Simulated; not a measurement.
# Monolayer Sr2CuBr2O2: surface electronic structure, part 3 of 5

Aim: the bands that angle-resolved photoemission would see on monolayer Sr2CuBr2O2, and the vacuum level.

DFT, LDA+U, plane-wave PAW, default files, scalar-relativistic.

So far, work function, upper face (eV): step 3 (relaxing the atoms) 6.17.

## Step 4: Layer-resolved bands, DOS and potential (continued)

A(k,E), total, spin up over k along the path and E. Zero: Fermi level.

Ten even steps from '_' (0.06 eV⁻¹) to '@' (6.63 eV⁻¹), each cell a mean:
```
____________....::==++======++==--::..............__________
____________________..------::______________________________
____________________________________________________________
____________________________________________________________
____________________________________________________________
......________________________________________________......
______....________________________________________....______
__________....__________________________________....________
____________....______________________............__________
======--::::::::::::::::::::::::------::::::::::::::--======
==++++**##**++++==++**######****++++******########****++++==
::::::::--==++##@@@@@@%%%%%%@@%%######******##**++==--::::::
++******##%%##**++====------==++****====--------==++++****++
======----::::::::::::::::::::::::--==++++==================
................::--====++======--------------::............
::::::::::----==++##%%%%%%%%##++======------====----::::::::
------======++****==--::::::--==++==------------====--------
::------====--::..______________..::::::::::::::::--------::
::::::::::..________________________............::::::::::::
......________________________________________________......
____________________________________________________________
____________________________________________________________
```
Columns: k along the path (Å⁻¹) from 0 to 2.69; rows upwards: E (eV) from -7.7 to 4.72.

A(k,E), total, spin dn over k along the path and E. Zero: Fermi level.

Ten even steps from '0' (0.06 eV⁻¹) to '9' (6.93 eV⁻¹), each cell a mean:
```
000000112444444422111111100000
000000000013331000000000000000
000000000000000000000000000000
000000000000000000000000000000
111000000000000000000000000011
001100000000000000000000001100
000011000000000000000000110000
000000110000000000000001100000
000000011100000011111110000000
554322212232223332211112233455
445666655567776555667777665544
222223579999999987666666543222
556677764333333455433333455555
444322222111111223455444433444
111111112345555433333332211111
222333456778887644333334433222
444455554321112344433333344444
332222210000000001222222222233
111110000000000000000111111111
111000000000000000000000000111
000000000000000000000000000000
000000000000000000000000000000
```
Columns: k along the path (Å⁻¹) from 0 to 2.69; rows upwards: E (eV) from -7.7 to 4.72.

A(k,E), top over k along the path and E. Zero: Fermi level.

Values in eV⁻¹, 12 rows by 16 columns, each cell a mean:
```
0.12 0.14 0.22 0.37 0.71 1.67 1.95 1.87 1.21 0.64 0.59 0.58 0.50 0.24 0.13 0.12
0.04 0.04 0.04 0.05 0.08 0.16 0.31 0.22 0.11 0.08 0.08 0.08 0.06 0.04 0.04 0.04
0.03 0.03 0.03 0.04 0.05 0.06 0.08 0.07 0.06 0.05 0.05 0.05 0.04 0.04 0.03 0.03
0.05 0.05 0.05 0.05 0.06 0.07 0.08 0.07 0.07 0.06 0.06 0.06 0.06 0.06 0.05 0.05
0.13 0.13 0.13 0.14 0.16 0.17 0.19 0.18 0.18 0.23 0.27 0.28 0.20 0.14 0.13 0.13
0.73 0.81 0.96 1.07 1.18 1.58 2.03 1.82 1.48 1.33 1.33 1.32 1.15 0.97 0.81 0.73
1.83 2.00 2.41 2.83 3.04 2.78 2.37 2.56 2.77 2.29 1.85 1.80 2.00 2.14 2.01 1.83
2.23 1.99 1.46 0.96 0.66 0.49 0.36 0.43 0.63 1.20 1.58 1.61 1.60 1.69 1.97 2.23
0.38 0.38 0.37 0.38 0.39 0.43 0.51 0.47 0.38 0.34 0.35 0.36 0.38 0.38 0.38 0.38
0.10 0.11 0.12 0.11 0.09 0.07 0.06 0.07 0.08 0.12 0.16 0.16 0.16 0.14 0.11 0.10
0.05 0.05 0.04 0.03 0.03 0.03 0.03 0.03 0.03 0.03 0.03 0.04 0.04 0.04 0.05 0.05
0.02 0.02 0.02 0.02 0.02 0.02 0.02 0.02 0.02 0.02 0.02 0.02 0.02 0.02 0.02 0.02
```
Columns: k along the path (Å⁻¹) from 0 to 2.69; rows upwards: E (eV) from -7.7 to 4.72.

A(k,E), middle over k along the path and E. Zero: Fermi level.

Ten even steps from '0' (0.1 eV⁻¹) to '9' (10.2 eV⁻¹), each cell a mean:
```
000000000111111110000000000000
000000000001110000000000000000
000000000000000000000000000000
000000000000000000000000000000
110000000000000000000000000011
111100000000000000000000001111
000111000000000000000000011000
000001100000000000000001100000
000000111000000001111111000000
554321112221112222221111223455
455666543334343333455556666554
111122345444444444444433322111
000111222332223332222221111000
000000111112221122222211100000
000111112345555443333332111000
222333457899999754444445433222
555556776432223565443334555555
333444321000000012333333334333
222221000000000000111112222222
221000000000000000000000000122
000000000000000000000000000000
000000000000000000000000000000
```
Columns: k along the path (Å⁻¹) from 0 to 2.69; rows upwards: E (eV) from -7.7 to 4.72.

Peaks of A(k,E) at the labelled points: for each region the eleven nearest the zero at most, each over 6 % of that point's highest, and the highest may be left out; weight and spread sum the levels within three half widths or 0.3 eV, so near peaks share levels. Peaks of the spectral function, the first 40 of 64 rows:

```csv
point,weight on,E (eV),A (1/eV),weight near the peak,rms spread of levels (eV)
M,total,-6.22,3.6,2,0.031
M,total,-5.24,4.713,4,0.237
M,total,-4.52,7.31,6,0.279
M,total,-3.94,4.325,4,0.278
M,total,-2.64,13.6,10,0.173
M,total,-1.46,5.037,6,0.266
M,total,-0.86,11.92,9,0.2
M,total,1.78,2.038,2,0.219
M,total,2.2,2.017,2,0.219
M,top,-3.9,0.584,0.299,0.186
M,top,-2.64,6.316,4.712,0.168
M,top,-0.84,1.308,0.771,0.036
M,middle,-6.22,3.451,1.946,0.031
M,middle,-5.24,4.491,3.943,0.238
M,middle,-4.52,6.781,5.55,0.263
M,middle,-3.94,3.102,3.347,0.275
M,middle,-2.62,0.867,0.463,0.212
M,middle,-1.44,4.114,6.04,0.265
M,middle,-0.88,9.276,7.373,0.213
M,middle,1.78,1.966,1.998,0.219
M,middle,2.2,1.949,1.998,0.219
Γ,total,-3.96,13.31,14,0.202
Γ,total,-3.76,13.4,14,0.202
Γ,total,-2.76,3.298,1,0
Γ,total,-1.76,14.44,15,0.27
Γ,total,-1.06,10.28,10,0.214
Γ,total,4.04,5.815,8,0.314
Γ,total,4.58,7.086,7,0.345
Γ,top,-3.68,0.943,0.768,0.197
Γ,top,-1.5,4.611,5.205,0.275
Γ,top,4.06,2.1,2.884,0.316
Γ,top,4.6,2.569,2.999,0.394
Γ,middle,-3.96,11.93,12.34,0.2
Γ,middle,-2.78,2.715,1,0
Γ,middle,-1.8,6.109,4.931,0.168
Γ,middle,-1.02,5.413,3.566,0.11
Γ,middle,3.92,1.452,0.965,0.105
Γ,middle,4.54,1.812,1.339,0.201
X,total,-5.76,2.447,2,0.188
X,total,-5.4,2.935,5,0.379
```

The DOS has structure finer than the step of the table below, so its rows give means over 1 eV, whole bins alone (the curve runs from -19.6 to 6.33 eV). Peaks (eV: height): total -15.0: 13.9, -13.7: 12.6, -1.7: 12.5, -1.1: 15.7; Br 4p -3.9: 1.52, -2.6: 7.27, -1.7: 7.59, -1.1: 4.55; O 2p -3.8: 1.86, -1.1: 9.01; Cu 3d -4.6: 5.73, -4.2: 6.01, -1.1: 1.66; Sr 4d* 4.6: 2.61, 5.4: 3.18.

* holds the states left over by the projection beside any projected weight of its own, shared among the starred shells. The DOS by E, zero at the Fermi level; means over each step; 7 of 12 lines; values in states/eV/cell:

```csv
E (eV),total,Br 4p,O 2p,Cu 3d,Sr 4d*,Sr 5s,Cu 4s
-19,0,0,0,0,0,0,0
-18,0.788,0.00156,0.00148,0.0132,0,0.0571,0.0761
-17,2.90,0.00792,0.0172,0.0447,0,0.0697,0.0872
-16,1.77,0.0108,0.0369,0.0221,0,0.0144,0.00280
-15,9.52,0.0531,0.0775,0.0367,0,0.0933,0.00790
-14,4.43,0.00638,0.00479,0.0124,0,0.117,0.0141
-13,0.595,1.5e-4,5.0e-4,0.00110,0,0.00966,0.00324
-12,0,0,0,0,0,0,0
-11,0,0,0,0,0,0,0
-10,0,0,0,0,0,0,0
-9,0,0,0,0,0,0,0
-8,0,0,0,0,0,0,0
-7,1.3e-4,0,7.8e-5,2.4e-5,0,0,2.5e-5
-6,0.911,0.00934,0.472,0.316,0.00330,0.00132,0.0981
-5,4.68,0.0851,1.34,3.03,0.0245,0.0645,0.0553
-4,6.15,0.563,1.25,3.98,0.0476,0.0242,0.176
-3,4.32,2.90,0.690,0.345,0.0676,0.213,0.00149
-2,8.90,5.44,2.23,0.703,0.169,0.116,0.0182
-1,7.41,2.24,4.04,0.863,0.117,0.0231,0.00867
0,0.952,0.110,0.436,0.330,0.0118,4.1e-4,0.0280
1,0.506,0.00460,0.295,0.182,0.00687,1.1e-5,0.00484
2,0.182,5.8e-5,0.112,0.0657,0.00168,0,1.6e-4
3,5.9e-5,0,3.5e-5,2.0e-5,0,1.6e-6,0
4,0.668,0.0185,0.00836,0.00115,0.319,0.0892,0.0263
5,4.27,0.0738,0.0810,0.00460,2.11,0.697,0.120
```

Sums over each group's atoms; a table of it gives point samples, which can step over narrow peaks. DOS of the group against E, zero at the Fermi level; 7 of 14 lines; values in states/eV:

```csv
E (eV),layer 3: O 2p,layer 3: Cu 3d,layer 1: Br 4p,other layers: Br 4p,layer 3: Cu 4s,layer 2: Sr 5s,inner group: Sr 5s
-19,0,0,0,0,0,0,0
-18,5.9e-5,0.00206,4.5e-5,4.5e-5,0.0116,0.00442,0.00442
-17,0.0247,0.0331,0.00490,0.00490,0.0240,0.0381,0.0381
-16,0.00120,0.00776,1.0e-4,1.0e-4,9.0e-5,6.5e-5,6.5e-5
-15,0.0809,0.0348,0.0286,0.0286,0.00275,0.0436,0.0436
-14,0.00114,0.00199,2.7e-4,2.7e-4,0.00271,0.0173,0.0173
-13,0,0,0,0,1.5e-5,1.4e-6,1.4e-6
-12,0,0,0,0,0,0,0
-11,0,0,0,0,0,0,0
-10,0,0,0,0,0,0,0
-9,0,0,0,0,0,0,0
-8,0,0,0,0,0,0,0
-7,0,0,0,0,0,0,0
-6,0.493,0.236,0.00616,0.00616,0.125,3.2e-4,3.2e-4
-5,1.50,2.89,0.0343,0.0343,0.0557,0.0360,0.0360
-4,1.18,5.49,0.469,0.469,0.317,0.00776,0.00776
-3,0.499,0.365,1.13,1.13,3.8e-4,0.143,0.143
-2,2.43,0.599,2.05,2.05,0.0269,0.0462,0.0462
-1,6.53,1.31,1.77,1.77,0.0102,0.0135,0.0135
0,0.441,0.361,0.0546,0.0546,0.0311,1.6e-4,1.6e-4
1,0.280,0.199,0.00222,0.00222,0.00595,7.6e-6,7.6e-6
2,0.112,0.0679,3.5e-5,3.5e-5,2.5e-4,0,0
3,0,0,0,0,0,0,0
4,0.00286,7.2e-4,0.00439,0.00439,0.00685,0.0386,0.0386
5,0.0770,0.00288,0.0214,0.0214,0.0575,0.358,0.358
6,0.102,0.0117,0.0355,0.0355,0.320,0.222,0.222
```

Simulated valence spectra by photon energy, shown to 13 eV, since a deeper line would dwarf them at some energies; the 100 % can be that line's tail at the edge; this run's widths, added to any smearing of the DOS itself: Gaussian 0.3 eV, Lorentzian 0.1 eV plus 0.08 an eV of depth. The intensity by binding energy, zero at the Fermi level; values in % of the maximum within 13 eV:

```csv
binding energy (eV),21.2 eV,100 eV,1486.7 eV,5414.7 eV,9251.7 eV
-1,1.24,1.40,1.77,1.83,1.62
0,6.64,10.8,7.96,6.26,5.21
1,83.8,86.3,66.1,59.5,47.5
2,85.9,46.5,87.5,89.7,73.2
3,43.1,25.1,50.4,51.2,42.8
4,23.1,91.4,56.9,27.7,22.0
5,13.7,66.8,33.8,12.4,9.10
6,4.69,15.7,8.60,5.74,5.36
7,1.07,3.44,3.60,3.81,3.77
8,0.538,1.79,3.30,4.33,4.42
9,0.344,1.33,3.88,5.68,5.92
10,0.244,1.28,5.29,8.26,8.78
11,0.183,1.57,8.30,13.7,14.9
12,-,2.67,16.1,28.3,31.7
```

Maxima picked by a test of local sharpness, so broad peaks and shoulders can be missing; peaks within 0.45 eV of a curve's cut are left out. Valence peaks, by row:

```csv
photon energy (eV),binding energy (eV),height (% of the maximum within 13 eV),main shell,its share (%)
21.2,3.85,24.16,Br 4p,49.66
21.2,2.4,85.16,Br 4p,88.43
21.2,1.7,100,Br 4p,76.27
21.2,1.1,89.2,Br 4p,52.92
100,17,14.58,O 2s,82.74
100,14.7,15.88,O 2s,43.79
100,4.3,100,Cu 3d,84.66
100,1.1,91.89,O 2p,70.39
1487,15,157.3,Sr 4p,84.43
1487,4.1,58.22,Cu 3d,76.19
1487,2.45,93.05,Br 4p,89.42
1487,1.7,100,Br 4p,83.81
1487,1.1,70.04,Br 4p,74.06
5415,14.95,219.2,Sr 4p,78
5415,13.85,183.8,Br 4s,59.57
5415,3.9,28.69,Br 4p,49.81
5415,2.45,98.88,Br 4p,93.49
5415,1.75,100,Br 4p,93.23
5415,1.1,63.11,Br 4p,91.31
9252,14.9,205.9,Sr 4p,70.01
9252,13.75,212.6,Br 4s,72.57
9252,3.85,23.36,Br 4p,50.66
9252,2.45,81.33,Br 4p,91.82
9252,1.75,81.07,Br 4p,92.9
9252,1.1,50.36,Br 4p,92.43
```

The planar mean, electrostatic potential oscillates, so the rows of the table below give means over windows of 1.48 Å about each position, cut where the curve ends. Its maxima inside the range that stand out by 2 % of the span (Å: eV): 7.7: -5.26, 9.2: -0.935, 10.8: -0.935, 12.3: -5.26. Its minima: 7.3: -6.79, 8.5: -11.6, 10.1: -11.0, 11.6: -11.6, 12.8: -6.79.

From the Fermi level. Planar mean, electrostatic potential against z; means over each step:

```csv
z (Å),"planar mean, electrostatic potential (eV)"
0.74,6.24
2.22,6.24
3.70,6.24
5.18,6.03
6.66,-1.50
8.14,-8.10
9.62,-6.25
11.10,-6.24
12.58,-6.27
14.06,3.84
15.54,6.22
17.02,6.24
18.50,6.24
```

The intensity has structure finer than the step of the table below, so its rows give means over 1 eV, whole bins alone (the curve runs from -19.6 to 1.43 eV). Peaks (eV: height): Br K-beta valence -2.1: 100.0; Br K-beta valence, E along x -2.2: 107; Br K-beta valence, E along y -2.2: 107; Br K-beta valence, E along z -1.6: 90.5; Br L3-N1 -13.7: 100.0.

Shapes are the site's partial DOS without matrix elements, which overweights lines from ligand s bands. Table of intensity by emission energy less the core level's binding energy, zero at the Fermi level; means over each step; 7 of 10 lines; values in % of the unpolarised maximum:

```csv
emission energy less the core level's binding energy (eV),Br K-beta valence,"Br K-beta valence, E along x","Br K-beta valence, E along y","Br K-beta valence, E along z",Br L3-N1,Cu L-alpha,O K
-19,0.928,0.956,0.956,0.873,5.37,0.370,0.106
-18,1.11,1.15,1.15,1.03,8.43,0.642,0.189
-17,1.36,1.42,1.42,1.22,14.7,0.943,0.367
-16,1.65,1.75,1.75,1.45,28.7,0.969,0.717
-15,1.90,2.02,2.02,1.65,54.3,0.968,0.864
-14,2.02,2.12,2.12,1.80,90.9,0.847,0.415
-13,2.16,2.23,2.23,2.02,74.1,0.728,0.248
-12,2.46,2.51,2.51,2.37,32.6,0.761,0.215
-11,2.96,2.99,2.99,2.89,15.5,0.937,0.242
-10,3.70,3.73,3.73,3.65,8.81,1.27,0.311
-9,4.83,4.84,4.84,4.80,5.65,1.88,0.449
-8,6.61,6.61,6.61,6.63,3.95,3.14,0.760
-7,9.64,9.57,9.57,9.77,2.97,6.67,1.91
-6,15.2,15.0,15.0,15.7,2.44,21.5,9.32
-5,26.2,25.7,25.7,27.4,2.41,69.8,21.9
-4,47.4,47.7,47.7,46.8,2.88,82.7,23.0
-3,80.0,85.3,85.3,69.4,2.54,29.4,17.2
-2,97.8,103,103,87.1,1.96,24.2,42.6
-1,76.4,73.3,73.3,82.5,1.27,24.1,70.2
0,42.4,38.1,38.1,50.8,0.904,9.17,9.45
```

Sums over each group's atoms; left-over states aren't shared out by site. Site centres, by row:

```csv
group,element,shell,occupied states,centre of occupied part (eV),centre up to the window's top (eV)
layer 1,Br,4s,1.911,-13.72,-13.2
layer 1,Br,4p,5.695,-2.215,-2.099
layer 2,Sr,5s,0.402,-8.563,-0.1082
layer 2,Sr,4p,5.867,-15.17,-15.17
layer 2,Sr,5p,0.117,-2.805,-2.367
layer 3,Cu,4s,0.567,-8.543,-1.993
layer 3,Cu,3d,9.557,-4,-3.796
layer 3,O,2s,3.721,-15.83,-14.91
layer 3,O,2p,10.43,-2.619,-2.29
inner group,Sr,5s,0.402,-8.563,-0.1082
inner group,Sr,4p,5.867,-15.17,-15.17
inner group,Sr,5p,0.117,-2.805,-2.367
other layers,Br,4s,1.911,-13.72,-13.2
other layers,Br,4p,5.695,-2.215,-2.099
```

Window up to 6.3 eV. Shell moments, by row:

```csv
element,shell,occupied states an atom,centre of occupied part (eV),rms width of occupied part (eV),centre up to the window's top (eV),rms width up to the window's top (eV)
Br,4s,1.911,-13.72,1.477,-13.2,3.405
Br,4p,5.695,-2.215,1.355,-2.099,1.627
Sr,5s,0.402,-8.563,6.353,-0.1082,7.887
Sr,4p,5.867,-15.17,0.774,-15.17,0.774
Sr,5p,0.117,-2.805,1.373,-2.367,2.28
Cu,4s,0.567,-8.543,6.196,-1.993,8.411
Cu,4p*,0.2264,-2.4,1.689,4.885,2.276
Cu,3d,9.557,-4,1.947,-3.796,2.163
O,2s,1.861,-15.83,2.958,-14.91,5.158
O,2p,5.214,-2.619,2.19,-2.29,2.497
Sr,4d*,0.2184,-2.263,1.157,4.916,2.184
```

Recipe: projected DOS times atomic cross section and asymmetry factor (linear light, 10° from the polarisation), occupied states only, Fermi edge at 300 K, a Lorentzian width of 0.1 eV growing by 0.08 eV per eV of binding energy, and a resolution of 0.3 eV. Each atom is damped by exp[−depth/(λ cos θ)], θ = 60° from the normal, λ from the universal curve. Curves are cut 10 eV under the photon energy, above any shell that the free atom's threshold puts out of reach, or at the lower edge of the window: 11.2 eV at 21.2 eV, 19.6 eV at 100 eV, 19.6 eV at 1486.7 eV, 19.6 eV at 5414.7 eV and 19.6 eV at 9251.7 eV. A star in tables and legends marks shells that hold the states left over by the projection (1.2 % of the filled ones), a stand-in for orbitals that the files don't project on. Matrix elements of the solid and inelastic losses aren't modelled, nor non-dipole terms, which matter above 3 keV.

How the area divides among the shells (%):

```csv
shell,21.2 eV,100 eV,1486.7 eV,5414.7 eV,9251.7 eV
Br 4s,0.0,5.4,12.0,25.3,35.1
Br 4p,65.9,3.1,21.9,19.4,16.2
Sr 4p,0.0,3.2,43.9,45.5,40.1
Cu 3d,3.5,46.6,12.2,1.9,0.8
O 2s,0.0,11.5,8.3,6.2,5.6
O 2p,29.3,30.0,0.8,0.1,0.1
```

Cross sections used, in Mb an electron:

```csv
shell,21.2 eV,100 eV,1486.7 eV,5414.7 eV,9251.7 eV
Br 4s,-,0.072,0.0013,9.5e-5,2.9e-5
Br 4p,3.2,0.032,8.7e-4,3.2e-5,6.5e-6
Sr 4p,-,0.056,0.0018,7.3e-5,1.5e-5
Cu 3d,0.80,0.72,8.0e-4,5.5e-6,5.7e-7
O 2s,-,0.26,9.4e-4,2.4e-5,4.8e-6
O 2p,2.7,0.29,6.3e-5,4.6e-7,5.3e-8
```

Regions along c: top from 11.5 to 16.9 Å, middle from 8.6 to 11.4 Å. The top region's edge passes close to a layer, so the weights are only a guide.

States with weight above 0.08 nearest the zero at M of the zone, within the window kept, -6.2 to 4.8 eV (levels that the program groups as degenerate share a row):

```csv
E (eV),"weight, total","weight, top","weight, middle",spin
-2.20,1.00,0.44,0.10,down
-1.50,1.00,0.02,0.96,up
-1.44,1.00,0.02,0.96,down
-0.94,2.00,0.04,1.91,up
-0.89,2.00,0.04,1.91,down
-0.85,1.00,0.34,0.31,up
-0.81,1.00,0.34,0.32,down
-0.76,1.00,0.01,0.99,up
-0.73,1.00,0.01,0.99,down
1.77,1.00,0.00,1.00,up
```

States with weight above 0.08 nearest the zero at Γ of the zone, within the window kept, -6.2 to 4.8 eV (levels that the program groups as degenerate share a row):

```csv
E (eV),"weight, total","weight, top","weight, middle",spin
-1.81,1.00,0.00,1.00,down
-1.81,1.00,0.32,0.35,down
-1.75,2.00,0.65,0.70,up
-1.73,2.00,0.67,0.65,down
-1.47,2.00,0.97,0.05,up
-1.47,2.00,0.97,0.05,down
-1.20,1.00,0.29,0.42,up
-1.18,1.00,0.28,0.42,down
-1.01,2.00,0.35,1.28,up
-0.98,2.00,0.33,1.33,down
```

The largest force component on a free atom is 0.116 eV/Å. The relaxation held a dispersion term that this run leaves out, so the two needn't agree; the term doesn't enter the levels. The work function differs by 0.07 eV from that of the relaxation's coarser mesh, a measure of the mesh error. At the Fermi level the DOS is 1.06 states/eV a cell, and on the broadened curves O 2p holds 44 % of the total there.

Cost of the run (SCF, states at listed k-points, fields at the nuclei and DOS, LDA+U, spin-polarised, Sr2CuBr2O2, 7 atoms, k-mesh 8×8×1, cutoff 420 eV): 28 s of wall time on 4 threads of Arm Neoverse V2, shared host.

(Continued in part 4 of 5.)

[Logs are printed without paths, hosts, clocks, repeated set-up lines and the standing remarks that a program may print on its own settings, such as how far it seeks lower states.]

[Hosts, paths, dates, database ids (printed as entryN), source tags and the programs' standing remarks are cut or masked in the printed files.]

[Maps of the electrostatic potential energy from the program leave out the sawtooth potential of an applied field or a dipole correction, so their vacuum need not be flat; work functions include it.]
